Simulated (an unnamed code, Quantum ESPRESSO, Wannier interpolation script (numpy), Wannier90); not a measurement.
# Is AgI topological?

Aim: the topological invariants of the filled bands of AgI with spin–orbit coupling.

Method: PBE, plane waves, spinors with spin–orbit coupling, in the unnamed code.

The database entry behind the starting cell lists a pressure of 6.4 GPa, so it need not match the best structure at ambient conditions.

## Step 1: Starting point

The structure is cubic, space group Fm-3m (No. 225). Conventional cell: a = 5.857 Å, b = 5.857 Å, c = 5.857 Å, α = 90.00°, β = 90.00°, γ = 90.00°. Nearest to Ag lie 6 I at 2.93 Å. Nearest to I lie 6 Ag at 2.93 Å. Farther neighbours and most contacts between anions are not listed.

The cell is taken from the Crystallography Open Database. 

## Step 2: Self-consistent run, the unnamed code

Spin–orbit coupling can change the order of the bands, so the run uses two-component states.

Contents of input.yaml:

```yaml
crystal:
  lattice:
    - [0.0, 2.9285, 2.9285]
    - [2.9285, 0.0, 2.9285]
    - [2.9285, 2.9285, 0.0]
  atoms:
    - { symbol: Ag, position: [0.5, 0.5, 0.5] }
    - { symbol: I, position: [0.0, 0.0, 0.0] }
kpoints:
  mp_grid: { grid: [6, 6, 6] }
  band_path:
    path:
      - [0.0, 0.0, 0.0]
      - [0.5, 0.0, 0.5]
      - [0.625, 0.25, 0.625]
      - [0.375, 0.375, 0.75]
      - [0.0, 0.0, 0.0]
      - [0.5, 0.5, 0.5]
    npoints: 15
scf:
  occupations: { method: fermi_dirac, width: 0.05 }
  n_extra_bands: 4
  max_iter: 120
hamiltonian:
  xc: pbe
  pseudopotentials: { kind: nc_fr }
magnetization:
  noncollinear: true
  spin_orbit: true
basis:
  ecutwfc: 890.0
output:
  write_bands: true
  eigenvalues: true
checkpoint:
  write: ck
```

Launch:

```bash
dft run input.yaml --threads 2 --pin off --max-ram 6144MiB --backend cpu --events-out ev --progress --plain --runs-dir out
```

Numbers of over 12 decimals in the logs are rounded to 6 here.

The log of the run:

```text
Warning: basis.ecutwfc = 890 eV is below the records' recommended 1115.666836 eV, and the density's cutoff is lower with it unless basis.ecutrho_ratio is high enough to keep the records' density cutoff: compare with a run at a higher cutoff
scf.n_extra_bands = 4 over 26 filled bands (N_el = 26.0): the run solves 30 bands
Engine: dft, aarch64-unknown-linux-gnu
Pseudopotentials: kind: nc_fr
[...]
--- Band table (eV; the first three rows and the last of 16) ---
  k-point 0: bands = [... 22 lower, 8.7631, 8.7631, 8.7631, 8.7631, 11.3072, 11.3072, 18.1692, 18.1692]
  k-point 1: bands = [... 22 lower, 8.6510, 8.6510, 9.2013, 9.2013, 12.7214, 12.7214, 16.5833, 16.5833]
  k-point 2: bands = [... 22 lower, 9.4512, 9.4512, 9.9659, 9.9659, 13.3893, 13.3893, 15.7132, 15.7132]
  k-point 15: bands = [... 22 lower, 7.1652, 7.1652, 7.6237, 7.6237, 12.3064, 12.3064, 16.1033, 16.1033]
[key lines of the parts left out:]
SCF converged after 7 iterations
Magnetization: |M| = 0.0000 μB,  M = (+0.0000, +0.0000, +0.0000) μB
Free energy (F): -4570.263851 eV
Fermi energy:    10.387037 eV
```

It took 18 s on 2 threads of Arm Neoverse V2, shared host; peak memory 0.57 GiB; 36 s of CPU time.

This step gave:

- Fermi energy: 10.39 eV
- gap, the smaller of mesh and path: 0.054 eV

The run, held to time reversal, converged; its Fermi energy lies at 10.39 eV on this program's zero.

The cutoff lies under the one recommended for these potentials, to save time; total energies need not be converged at it.

## Step 3: Topological invariants

The run restarts from the converged density, follows the filled states over planes of the zone, and reads parities where the symmetry of the state allows it.

input.yaml, the sections that differ from step 2:

```yaml
kpoints:
  mp_grid: { grid: [6, 6, 6] }
checkpoint:
  read: ck
output:
  topological_invariants: true
# crystal, scf, hamiltonian, magnetization, basis: as in step 2
```

The log of the run:

```text
[...]
Crystal: 2 atoms, lattice volume = 50.230 Å³
Basis set: ecut = 890 eV, 2975 PW (Γ)
Bands: 30, of which v1, the nominal top of the filled ones, is band 26 counted from 1 (25 counted from 0)
Symmetry: 48 space group operations + 48 with time reversal
[...]
k-points: 16 of 216
[...]
Z2 = 0;(000), z4 = 0
  bands 26 and 27 are separated throughout the zone, as estimated from the states at the SCF's k-points
  smallest direct gap kept (no minimum is searched for): 2.5441 eV, known to 1.2e-4 eV, at k = (0.0000, 0.0000, 0.0000) in reciprocal vectors
  plane       ν
  k1 = 0      0
  k1 = 1/2    0
  k2 = 0      0
  k2 = 1/2    0
  k3 = 0      0
  k3 = 1/2    0
[key lines of the parts left out:]
Converged-ψ floor refinement (derivative, response, wavefunction or occupation consumer): ⟨swp⟩=5.2  Hψ=1999  notcnv=0
SCF converged after 3 iterations
Magnetization: |M| = 0.0000 μB,  M = (+0.0000, +0.0000, +0.0000) μB
Free energy (F): -4570.263851 eV
Fermi energy:    10.387044 eV
```

Run time: 41 s. Hardware: 2 threads; peak memory 0.63 GiB.

Planes of the zone:

| normal | place | result |
| --- | --- | --- |
| b1 | centre | ν = 0 |
| b1 | face | ν = 0 |
| b2 | centre | ν = 0 |
| b2 | face | ν = 0 |
| b3 | centre | ν = 0 |
| b3 | face | ν = 0 |

Odd-parity filled bands at the time-reversal-invariant points:

| k | odd bands |
| --- | --- |
| (0.0, 0.0, 0.0) | 12 |
| (0.0, 0.0, 0.5) | 18 |
| (0.0, 0.5, 0.0) | 18 |
| (0.0, 0.5, 0.5) | 12 |
| (0.5, 0.0, 0.0) | 18 |
| (0.5, 0.0, 0.5) | 12 |
| (0.5, 0.5, 0.0) | 12 |
| (0.5, 0.5, 0.5) | 18 |

These indices vanish; phases protected by mirrors or rotations are not tested by them.

## Step 4: Summary of results

- direct gap between filled and empty bands: open
- Z₂ indices: 0;(000)
- Z₄ index from parities: 0

In words: These indices vanish; phases protected by mirrors or rotations are not tested by them.

[Logs and program files are shortened in this print: banners, set-up blocks, solver, clock and traceback lines can be left out without a mark of their own.]

[Logs are printed without paths, hosts, clocks, repeated set-up lines and the standing remarks that a program may print on its own settings, such as how far it seeks lower states.]

[Hosts, paths, dates, database ids (printed as entryN), source tags and the programs' standing remarks are cut or masked in the printed files.]

[Where a cell is said to come from a database of computed structures, the database is the Materials Project.]

[Lattice constants of own cells that a recipe calls measured were typed without a cited source.]

[This study's Quantum ESPRESSO runs used version 7.5.]
